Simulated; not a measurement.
# C_Si (−1) in a 54-atom cell of SiC (F-43m), part 2 of 2

Aim: the structure, spin and electronic states of C_Si in SiC (F-43m) with charge −1. The model is a cell of 54 host atoms with 1 Si taken out and 1 C put in.

Plane-wave PAW DFT, r2SCAN and PBEsol; relaxation and single points of a defect supercell at fixed charge in a uniform background.

So far. Step 2 (Geometry, r2SCAN): Among the atoms that came to bonding distance: C18–C35 1.70 Å (from 1.89); C30–C35 1.70 Å (from 1.89); C34–C35 1.70 Å (from 1.89).

## Step 3: Levels and charges at this geometry

Level of this step: plane-wave PAW DFT, r2SCAN; single point of a charged defect supercell on the structure relaxed with r2SCAN.

This run also reports how far each state near the gap is spread, and the spin density at the nuclei.

Contents of qm1_M1.point/input.yaml:

```yaml
crystal:
  checkpoint: "../qm1_M1.relax.run"
  host: checkpoint
total_charge: -1
basis:
  ecutwfc: 500
  xc_grid: 2
hamiltonian:
  xc: r2scan
kpoints:
  mp_grid: { grid: [2, 2, 2], shift: [0.5, 0.5, 0.5] }
magnetization:
  spin_polarized: true
  initial_magnetization: 1
  spin_locking: { lock_magnetization: hard }
scf:
  occupations: { method: fixed }
  max_iter: 60
output:
  forces: true
  eigenvalues: true
  charged_corrections:
    epsilon: 7.01
    static_epsilon: 10.34
    defect_position: [0.333333, 0.666667, 0.666667]
  eigenstates: { localisation: true }
  populations: true
  efg: {}
  band_densities: [{ bands: [v1, v1] }, { bands: [c1, c1] }]
  write_density: true
  write_potential: true
  volumetric_format: npy
checkpoint:
  read: "../qm1_M1.relax.run"
  write: "../qm1_M1.point.run"
  compress: false
  write_wavefunctions: false
  write_every: 100000
```

Launch:

```
$ dft run input.yaml --threads 4 --pin off --max-ram 7536MiB --backend cpu --events-out ev --progress --plain --runs-dir out
```

Numbers of over 12 decimals in the logs are rounded to 6 here.

Log:

```text
[...]
crystal.checkpoint: the structure is that of <dir>, a `relax` run, at its step 5: its result, under r2scan at a charge of -1 e; 54 atoms read, 0 with a starting moment; crystal.structure_sha256 for this input is
[...]
Crystal: 54 atoms, lattice volume = 558.130 Å³
Basis set: ecut = 500 eV, 14163 PW (Γ), exchange–correlation on 144×144×144 points (8 copies of the dense FFT grid, shifted against one another)
Bands: 163, of which v1, the nominal top of the filled ones, is band 109 counted from 1 (108 counted from 0)
Symmetry: 1 space group operations
[...]
k-points: 4 of 8 (time reversal used)
[...]
Stability of the state it starts from, as read at its close in the collinear treatment: not read, because the mixer in use, unlike msr1, does not test its closes by its own steps (another_mixer); its run was given moments
Starting moments: Σ|m| = 1 μB on 54 of 54 sites; this step starts from the density that it was given
[...]
SCF iter   1: F=—  HF=-23662.949374 eV  |F-HF|=—  |Δ(HF+E_count)|=         —  Δρ=1.20e-6 (↑1.20e-6 ↓1.20e-6)  dr2=2.77e-8  dr2_τ=9.95e-11  dr2_m=3.71e-12  M=1.000 μB ∫|m|=1.030 μB  β_m=1.20  ethr=4.03e-11  ⟨swp⟩=3.0  Hψ=3062  notcnv=0
[...]
SCF iter   2: F=-23662.949374 eV  HF=-23662.949374 eV  |F-HF|=3.08e-9  |Δ(HF+E_count)|=   2.41e-9  Δρ=8.89e-7 (↑8.89e-7 ↓8.89e-7)  dr2=1.54e-8  dr2_τ=5.56e-11  dr2_m=5.07e-13  M=1.000 μB ∫|m|=1.030 μB  ethr=1.28e-11  ⟨swp⟩=6.8  Hψ=5660  notcnv=0
SCF 1 converged in 2 iterations: F = -23662.949374 eV  dr2 = 1.54e-8
[...]
this state was not tested for a lower state beside it, because the mixer in use, unlike msr1, does not test its closes by its own steps (another_mixer; see scf.mixing.algorithm and scf.lower_state_search)
SCF converged after 2 iterations
Magnetization: 1.0000 μB (109.0000 up, 108.0000 down)
Absolute magnetization: 1.0336 μB (∫|ρ↑−ρ↓|, with the PAW one-centre terms)
[...]
Per-site moments (μB) at R_I (Å): [(0.00442743, 0.777713), (0.00172318, 0.777849), (0.00451055, 0.777849), [... 51 left out ...]
Free energy (F): -23662.949374 eV
[...]
Internal energy: -23662.949374 eV  (E = F + TS)
E sigma→0 (E₀):  -23662.949374 eV
Fermi energy:    11.706730 (↑ 11.931954, ↓ 9.165037) eV
[...]
--- Forces (eV/Å), atoms counted from 1 ---
  atom   1  Si    -0.00044305     0.00157889    -0.00126013
  atom   2  C     -0.00129856     0.00145812     0.00260783
  [... 15 atoms left out ...]
  atom  18  C      0.00405437     0.00191494     0.00313410
  [... 2 atoms left out ...]
  atom  21  Si     0.00709205     0.00438428    -0.00416031
  [... 8 atoms left out ...]
  atom  30  C      0.00172393     0.00674150     0.00052247
  [... 2 atoms left out ...]
  atom  33  Si     0.00305409     0.00411048    -0.01121590
  atom  34  C     -0.00420784     0.00235184     0.00957324
  atom  35  C     -0.00812628    -0.00538470    -0.00539823
  atom  36  C     -0.00374250     0.00414539     0.00683684
  [... 10 atoms left out ...]
  atom  47  Si     0.00271435    -0.00249334     0.00691049
  [... 3 atoms left out ...]
  atom  51  Si     0.00429498     0.00163824    -0.00566685
  [... 1 atom left out ...]
  atom  53  Si    -0.00560746    -0.00418605    -0.00241451
  [... 1 atom left out ...]
  max |Σ_I F_I| component: 1.29e-3 eV/Å
--- PAW observables at the nuclei: V_zz in 10²¹ V/m², potentials from the cell's mean, atoms counted from 1 ---
  [... 34 lines on atoms farther from the defect left out ...]
  atom  18  C  V_zz =    +2.349514   η = 0.0347   by run symmetry: allowed
            electrostatic potential = -417.407419 V   contact ρ = 864.746224 e/Å³   contact ρ_s (e/Å³): all electrons +0.152433, valence +0.141567
  [... 4 lines on atoms farther from the defect left out ...]
  atom  21  Si V_zz =    +0.749170   η = 0.7031   by run symmetry: allowed
[...]
atom  30  C  V_zz =    +2.350391   η = 0.0342   by run symmetry: allowed
[...]
atom  33  Si V_zz =    -0.747800   η = 0.9433   by run symmetry: allowed
[...]
atom  34  C  V_zz =    +2.349480   η = 0.0343   by run symmetry: allowed
[...]
atom  35  C  V_zz =    +0.022340   η = 0.1261   by run symmetry: allowed
[...]
atom  36  C  V_zz =    +2.385844   η = 0.0013   by run symmetry: allowed
[...]
atom  47  Si V_zz =    +0.749636   η = 0.7046   by run symmetry: allowed
[...]
atom  51  Si V_zz =    +0.748149   η = 0.7196   by run symmetry: allowed
[...]
atom  53  Si V_zz =    +0.840087   η = 0.7493   by run symmetry: allowed
[...]
--- Charged-cell corrections in eV (Makov–Payne, q = -1.000 e, ε = 7.010 of the electrons, 10.340 with the ions) ---
[...]
E_corr1          = +0.360301  (monopole, q²α_M/2εL)
  F Makov-Payne    = n/a  (the rows are of the electrons' constant alone; dft place-levels tells what screens the charge)
[...]
--- Band table (eV; the first three rows and the last of 8) ---
[...]
[... further k-points left out ...]
--- Löwdin populations: 54 sites ---
  site symbol       q [e]    m [muB]
     0     Si      2.9157     0.0245
     1      C      5.0318     0.0066
  [... 15 atoms left out ...]
    17      C      4.7381     0.0073
  [... 2 atoms left out ...]
    20     Si      2.9482     0.0283
  [... 8 atoms left out ...]
    29      C      4.7380     0.0073
  [... 2 atoms left out ...]
    32     Si      2.9468     0.0238
    33      C      4.7379     0.0073
    34      C      3.9102     0.0214
    35      C      4.7398     0.0087
  [... 10 atoms left out ...]
    46     Si      2.9482     0.0283
  [... 3 atoms left out ...]
    50     Si      2.9482     0.0283
  [... 1 atom left out ...]
    52     Si      2.9472     0.0257
  [... 1 atom left out ...]
  spilling = 0.010557 (of n_electrons = 217.000000)
--- Band densities, each state counted as filled ---
  window                                       electrons  max residual (eV)  cut levels
  bands: [v1, v1]                    1.000000 + 1.000000             9.6e-6           0
  bands: [c1, c1]                    1.000000 + 1.000000             1.6e-5           2
```

Wall time 57 s (4 threads of Arm Neoverse V1, shared host); peak memory 2.7 GiB.

States next to the filling edge at the first k-point, on the run's own zero (eigenstates.tsv). The participation number counts the atoms that a state is spread over, of 54; bands count from 0.

| spin | band | energy (eV) | occupation | participation | largest share on | share |
| --- | --- | --- | --- | --- | --- | --- |
| down | 102 | 8.414 | 1.00 | 37.2 | C34 | 0.04 |
| down | 103 | 8.522 | 1.00 | 40.2 | C34 | 0.04 |
| down | 104 | 8.622 | 1.00 | 39.8 | C36 | 0.05 |
| down | 105 | 8.623 | 1.00 | 39.8 | C36 | 0.05 |
| down | 106 | 9.164 | 1.00 | 40.2 | C36 | 0.04 |
| down | 107 | 9.165 | 1.00 | 40.2 | C36 | 0.04 |
| down | 108 | 12.053 | 0.00 | 49.0 | C35 | 0.03 |
| down | 109 | 12.120 | 0.00 | 49.8 | Si13 | 0.03 |
| down | 110 | 12.120 | 0.00 | 49.8 | Si33 | 0.03 |
| down | 111 | 12.366 | 0.00 | 36.3 | C35 | 0.08 |
| down | 112 | 12.883 | 0.00 | 50.9 | Si19 | 0.03 |
| up | 103 | 8.504 | 1.00 | 40.1 | C34 | 0.04 |
| up | 104 | 8.614 | 1.00 | 39.8 | C36 | 0.05 |
| up | 105 | 8.615 | 1.00 | 39.8 | C36 | 0.05 |
| up | 106 | 9.155 | 1.00 | 40.2 | C36 | 0.04 |
| up | 107 | 9.156 | 1.00 | 40.2 | C36 | 0.04 |
| up | 108 | 11.932 | 1.00 | 49.2 | C35 | 0.03 |
| up | 109 | 12.023 | 0.00 | 49.8 | Si13 | 0.03 |
| up | 110 | 12.023 | 0.00 | 49.8 | Si33 | 0.03 |
| up | 111 | 12.269 | 0.00 | 36.5 | C35 | 0.08 |
| up | 112 | 12.799 | 0.00 | 51.0 | Si19 | 0.03 |
| up | 113 | 12.799 | 0.00 | 51.0 | Si41 | 0.03 |

Valence electrons by atom (Löwdin), nearest atoms first, with the excess over far atoms of the same element, which can also hold differences between inequivalent host sites (the log counts sites from 0):

| atom | distance from the centre (Å) | electrons | excess |
| --- | --- | --- | --- |
| C35 | 0.00 | 3.910 | -1.114 |
| C34 | 1.70 | 4.738 | -0.286 |
| C36 | 1.70 | 4.740 | -0.284 |
| C30 | 1.70 | 4.738 | -0.286 |
| C18 | 1.70 | 4.738 | -0.286 |
| Si51 | 3.04 | 2.948 | 0.030 |
| Si47 | 3.04 | 2.948 | 0.030 |
| Si53 | 3.04 | 2.947 | 0.029 |

The atoms' spheres hold 0.17 of the 1 μB, none over 0.02 μB.

Contact couplings A = (2/3) μ0 ge μB gN μN ρs / (2S h), for each element's most abundant magnetic isotope:

| atom | isotope | distance from the centre (Å) | contact spin density (e/Å³) | A (MHz) |
| --- | --- | --- | --- | --- |
| C35 | 13C | 0.00 | 0.293 | 48.9 |
| C10 | 13C | 5.66 | 0.226 | 37.6 |
| C36 | 13C | 1.70 | 0.177 | 29.5 |
| C38 | 13C | 5.66 | 0.174 | 29.1 |
| C30 | 13C | 1.70 | 0.153 | 25.4 |
| C34 | 13C | 1.70 | 0.153 | 25.4 |
| C18 | 13C | 1.70 | 0.152 | 25.4 |
| C50 | 13C | 4.74 | 0.149 | 24.8 |
| C42 | 13C | 4.75 | 0.149 | 24.8 |
| C20 | 13C | 4.75 | 0.149 | 24.8 |

Spin density in the ac plane at fractional y = 0.667, through the centre, with atoms of Si and C within 0.45 Å of it.

Ten even steps from '0' (-0.03 × 1e-2 e/Å³) to '9' (1.30 × 1e-2 e/Å³), each cell a mean:
```
01233343101222232101222232
10233344310222233201222333
10123223210122222210122222
10012211110011222110012222
10011111100001122100001222
10000012210000012100000122
00000014531000001001100001
00110027863101111002221210
00221126975211243112333332
10232212443111244202333333
10123221110011233210233333
10012322100012233210123332
10001232100011233210012222
10000122100000123200000122
00000001100000001100000001
00111111000111111001111110
01222233101222232102222332
10223333311222233201333333
10123333210122222200233333
10012333210012222100123332
10001233310001222110122332
10000123311000112110011122
00000001110000001100100011
00112221000111110001111110
```
Columns run along a (9.2 Å), rows up along c (9.2 Å). Atoms in or near the plane, at fractional coordinates: Si at (0.00, 0.00), Si at (0.00, 0.33), Si at (0.00, 0.67), Si at (0.33, 0.00), Si at (0.33, 0.34), C at (0.33, 0.67), Si at (0.67, 0.00), Si at (0.66, 0.34), Si at (0.66, 0.67).

Valence density in the ac plane at fractional y = 0.667, through the centre, with atoms of Si and C within 0.45 Å of it. It is the smooth field of the valence electrons, not physical close to the nuclei.

Values in e/Å³, 13 rows by 16 columns, each cell a mean:
```
0.2 0.3 0.2 0.2 0.3 0.2 0.3 0.3 0.2 0.2 0.3 0.3 0.3 0.2 0.2 0.3
0.5 0.7 0.3 0.1 0.2 0.5 0.6 0.4 0.1 0.1 0.3 0.6 0.5 0.2 0.1 0.2
0.4 0.9 0.8 0.4 0.3 0.5 0.9 0.8 0.4 0.2 0.3 0.7 0.9 0.6 0.3 0.2
0.4 0.7 0.8 0.8 1.1 1.2 1.0 0.8 0.7 0.4 0.2 0.5 0.7 0.7 0.6 0.3
0.1 0.3 0.3 0.3 0.8 1.4 1.1 0.4 0.3 0.3 0.2 0.2 0.3 0.3 0.3 0.2
0.5 0.5 0.2 0.1 0.2 0.6 0.9 0.4 0.1 0.1 0.3 0.6 0.4 0.2 0.1 0.2
0.5 0.8 0.6 0.3 0.2 0.4 0.9 0.8 0.4 0.2 0.3 0.7 0.8 0.5 0.2 0.2
0.5 0.8 0.9 0.6 0.3 0.4 0.8 0.9 0.7 0.4 0.3 0.6 0.9 0.8 0.5 0.3
0.2 0.4 0.4 0.4 0.3 0.1 0.3 0.4 0.3 0.4 0.1 0.3 0.4 0.4 0.4 0.2
0.4 0.4 0.2 0.1 0.2 0.4 0.4 0.3 0.1 0.2 0.3 0.4 0.3 0.2 0.1 0.3
0.5 0.8 0.4 0.2 0.2 0.4 0.7 0.5 0.2 0.1 0.3 0.6 0.7 0.3 0.1 0.2
0.5 0.9 0.9 0.5 0.3 0.4 0.8 0.9 0.6 0.4 0.3 0.7 0.9 0.7 0.4 0.3
0.3 0.6 0.6 0.6 0.3 0.2 0.5 0.6 0.6 0.5 0.2 0.4 0.6 0.6 0.5 0.2
```
Columns run along a (9.2 Å), rows up along c (9.2 Å). Atoms in or near the plane, at fractional coordinates: Si at (0.00, 0.00), Si at (0.00, 0.33), Si at (0.00, 0.67), Si at (0.33, 0.00), Si at (0.33, 0.34), C at (0.33, 0.67), Si at (0.67, 0.00), Si at (0.66, 0.34), Si at (0.66, 0.67).

Electrostatic potential energy in the ac plane at fractional y = 0.667, through the centre, with atoms of Si and C within 0.45 Å of it. With pseudopotentials it is smooth inside the atoms' cores, unlike the true potential.

Ten even steps from '0' (-54 eV) to '9' (11 eV), each cell a mean:
```
00489984102699973003799962
43589998534799997535799997
87899999987899999888899999
99899999998999999998999999
99778999997789989998799989
78866998897679866788789866
26887884258888841258889741
02699983006999850016999840
01489997203899973004899972
43589999866999997435899997
87899999998999999888899999
99899999997799999998999999
98789988997679988998799989
78878875678778865688789866
26889852137999841148889731
02799962003899850015899830
01589985102699973113899962
43689998644799997545899997
88899999988899999988999999
99899999999999999998999999
98789999998789999998799999
78878876688778876788789866
26889852147889841258889741
02699961004899850015899840
```
Columns run along a (9.2 Å; values clipped at the 3rd and 97th percentile), rows up along c (9.2 Å). Atoms in or near the plane, at fractional coordinates: Si at (0.00, 0.00), Si at (0.00, 0.33), Si at (0.00, 0.67), Si at (0.33, 0.00), Si at (0.33, 0.34), C at (0.33, 0.67), Si at (0.67, 0.00), Si at (0.66, 0.34), Si at (0.66, 0.67).

## Step 4: Levels and charges at this geometry, PBEsol

PBEsol on the same structure is run to see how far the result rests on the functional, though not on the errors that semilocal functionals share. This run also reports how far each state near the gap is spread, and the spin density at the nuclei.

Contents of qm1_M1.pbesol/input.yaml:

```yaml
crystal:
  checkpoint: "../qm1_M1.relax.run"
  host: checkpoint
total_charge: -1
basis:
  ecutwfc: 420
  xc_grid: 2
hamiltonian:
  xc: pbesol
kpoints:
  mp_grid: { grid: [2, 2, 2], shift: [0.5, 0.5, 0.5] }
magnetization:
  spin_polarized: true
  initial_magnetization: 1
  spin_locking: { lock_magnetization: hard }
scf:
  occupations: { method: fermi_dirac, width: 0.01 }
  max_iter: 60
output:
  forces: true
  eigenvalues: true
  charged_corrections:
    epsilon: 7.01
    static_epsilon: 10.34
    defect_position: [0.333333, 0.666667, 0.666667]
  eigenstates: { localisation: true }
  populations: true
  efg: {}
checkpoint:
  write: "../qm1_M1.pbesol.run"
  compress: false
  write_wavefunctions: false
  write_every: 100000
```

Log:

```text
[...]
Crystal: 54 atoms, lattice volume = 558.130 Å³
Basis set: ecut = 420 eV, 10969 PW (Γ), exchange–correlation on 128×128×128 points (8 copies of the dense FFT grid, shifted against one another)
Bands: 163, of which v1, the nominal top of the filled ones, is band 109 counted from 1 (108 counted from 0)
Symmetry: 1 space group operations
[...]
k-points: 4 of 8 (time reversal used)
[...]
Starting moments: Σ|m| = 1 μB on 54 of 54 sites
[...]
SCF iter   1: F=—  HF=-23106.743165 eV  |F-HF|=—  |Δ(HF+E_count)|=         —  Δρ=7.08e-2 (↑6.96e-2 ↓7.08e-2)  dr2=1.34e2  dr2_m=4.01e-3  M=1.000 μB ∫|m|=1.000 μB  β_m=0.30  ethr=3.10e-3  ⟨swp⟩=6.0  Hψ=5836  notcnv=0  defer=148
[...]
E_corr1          = +0.360301  (monopole, q²α_M/2εL)
[...]
--- Band table (eV; the first three rows and the last of 8) ---
[...]
[... further k-points left out ...]
--- Löwdin populations: 54 sites ---
  site symbol       q [e]    m [muB]
     0     Si      2.9801     0.0234
     1      C      4.9728     0.0081
  [... 15 atoms left out ...]
    17      C      4.6953     0.0091
  [... 2 atoms left out ...]
    20     Si      3.0103     0.0257
  [... 8 atoms left out ...]
    29      C      4.6953     0.0091
  [... 2 atoms left out ...]
    32     Si      3.0095     0.0225
    33      C      4.6951     0.0091
    34      C      3.9182     0.0151
    35      C      4.6970     0.0106
  [... 10 atoms left out ...]
    46     Si      3.0103     0.0257
  [... 3 atoms left out ...]
    50     Si      3.0104     0.0257
  [... 1 atom left out ...]
    52     Si      3.0098     0.0240
  [... 1 atom left out ...]
  spilling = 0.009929 (of n_electrons = 217.000000)
[key lines of the parts left out:]
SCF converged after 10 iterations
Magnetization: 1.0000 μB (109.0000 up, 108.0000 down)
Free energy (F): -23065.391309 eV
Fermi energy:    11.302118 (↑ 11.561609, ↓ 10.144475) eV
```

It took 66 s on 4 threads; peak memory 2.2 GiB; 4.3 min of CPU time.

Under PBEsol at a 2×2×2 shifted mesh the largest force component on this structure is 0.21 eV/Å, so it isn't at rest in these settings.

The atoms' spheres hold 0.17 of the 1 μB, none over 0.01 μB.

Isotropic hyperfine couplings from the contact spin densities (Fermi contact term with core polarisation, no dipolar part), the largest:

| atom | isotope | distance from the centre (Å) | contact spin density (e/Å³) | A (MHz) |
| --- | --- | --- | --- | --- |
| C10 | 13C | 5.66 | 0.210 | 35.0 |
| C36 | 13C | 1.70 | 0.183 | 30.5 |
| C35 | 13C | 0.00 | 0.176 | 29.3 |
| C38 | 13C | 5.66 | 0.175 | 29.1 |
| C30 | 13C | 1.70 | 0.151 | 25.2 |

From the caveats of place-levels on the r2SCAN run of this state at a 2×2×2 shifted mesh, each cut to its opening words:

- charge −1 (1 μB): it parts from the run at its places by a charge that spreads by about 3.6 Å along one vector (1.3 Å or more is wide), by its potential at epsilon 7.01, taken [...]
- charge −1 (1 μB): a band-filling correction moves a carrier to the host's band edge, which changes its energy by -0.785 eV
- charge −1 (1 μB): its alignment with the host at atomic sites is doubtful: the mean over the far sites moves by -0.1988 eV from their farther parts to their nearer, more than [...]
- charge −1 (1 μB): flagged: stability check not made

## Step 5: Results

| Quantity | Value |
| --- | --- |
| charge | −1 |
| total moment | 1.00 μB, locked in the input |
| energy gained in the first finished relaxation of this state as set up | 2.54 eV, from the randomly displaced start |
| largest displacement from the ideal sites (r2SCAN) | 0.19 Å |
| neighbours of C35 (r2SCAN) | C 1.70, C 1.70, C 1.70, C 1.70, Si 3.04, Si 3.04, Si 3.04, Si 3.05, Si 3.05, Si 3.05, Si 3.05, Si 3.05, Si 3.05, Si 3.05 Å |
| move of C35 off its site | 0.00 Å |
| states at the filling edge (r2SCAN, 2×2×2 shifted mesh) | highest filled above lowest empty |
| states at the filling edge (PBEsol, 2×2×2 shifted mesh) | highest filled above lowest empty |

What this shows: At charge −1 the cell relaxes by 2.54 eV from its start (a figure that depends in part on that start) in its first finished relaxation; after the last one (r2SCAN) atoms stand up to 0.19 Å from the ideal sites. place-levels (r2SCAN) holds charge −1 at 1 μB, and puts (0/−1) at 1.76 eV (with band filling) (no change of the lowest state) and (−1/−2) at 1.74 eV (with band filling) (no change of the lowest state) above the valence top, with a gap of 1.71 eV. The energy fell by 2.538 eV from the randomly displaced start; against the sites as typed, C34 ends farthest off, by 0.19 Å, once the mean shift is taken out. Against a neutral run at the same places, place-levels reads the difference in charge as wide (3.64 Å where it is widest against the cell, wide from 1.31 Å); the carrier so read can be that of either run. Under r2SCAN at a 2×2×2 shifted mesh, the highest filled level lies above the lowest empty one, over k-points or spin channels, which fixed occupations don't describe. Under r2SCAN at a 2×2×2 shifted mesh, the place-levels run that reads this state adds a band-filling term of -0.78 eV, which it does where it finds carriers beyond a band edge of the host. Under r2SCAN the spin or a carrier reads as spread out; as far as it is, those hyperfine couplings shrink as the cell grows and aren't those of a centre alone. Under PBEsol at a 2×2×2 shifted mesh, the highest filled level lies above the lowest empty one, over k-points or spin channels, under a smearing of 0.01 eV. Under PBEsol at a 2×2×2 shifted mesh, the place-levels run that reads this state adds a band-filling term of -0.80 eV, which it does where it finds carriers beyond a band edge of the host. Keep in mind (r2SCAN results): r2SCAN makes the gap too small and tends to spread out bound carriers.

[Logs are printed without paths, hosts, clocks, repeated set-up lines and the standing remarks that a program may print on its own settings, such as how far it seeks lower states.]

[Hosts, paths, dates, database ids (printed as entryN), source tags and the programs' standing remarks are cut or masked in the printed files.]

[A defect's name tells the site on which it was built; relaxed atoms can leave that site.]

[For some hosts the program warned that the k-mesh of the response run may be too coarse for force constants and the static dielectric constant; such warnings are not shown here.]
